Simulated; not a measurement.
Computed results, one entry a study.

```
! title: Phonon-limited resistivity of As (R-3m)
! method: DFT PBE, scalar-relativistic, plane waves, PAW
! program: unnamed code
! settings of one run: cutoff 420 eV, 12×12×12 k-mesh, Methfessel-Paxton occupations, smearing width 0.2 eV, 18×18×18 scattering mesh, 3×3×3 q-mesh
! cost: 7 runs, 20 min in all on 4 threads of Arm Neoverse V2, shared host (the runs of this entry)
! notes: In doubt: the program doubts the meshes or the phonons of the coupling sums (in some of the runs), which bears on λ, Tc and transport values. The resistivity is not converged: the component that moves most changes by 38 % between the two finest meshes at 300 K. In the run quoted no mode is imaginary at the wavevectors of the 3×3×3 mesh; wavevectors off that mesh are interpolated. Only scattering by harmonic phonons counts; impurities, grain boundaries and thermal expansion are left out.
! run: PBE, q 3×3×3, k 12×12×12, scattering 18×18×18
! coupling constant λ: 0.165
! log mean phonon energy ħω_log: 11.3 meV
! states at the Fermi level: 0.0999 states/eV/spin/cell
! Drude plasma energy: 2.95, 2.95, 2.44 eV (xx, yy, zz)
! Hall coefficient at 300 K: 90, 90, 885 (field along x, y, z) × 10⁻¹¹ m³/C
! change between its two finest scattering meshes: λ 3 %, resistivity at 300 K 38 %
! time of that run: 12 min
CELL_PARAMETERS angstrom
1.90420 1.09939 3.59985
-1.90420 1.09939 3.59985
0.00000 -2.19878 3.59985
ATOMIC_POSITIONS crystal
As 0.77360 0.77360 0.77360
As 0.22640 0.22640 0.22640
```

[Logs are printed without paths, hosts, clocks, repeated set-up lines and the standing remarks that a program may print on its own settings, such as how far it seeks lower states.]

[Hosts, paths, dates, database ids (printed as entryN), source tags and the programs' standing remarks are cut or masked in the printed files.]
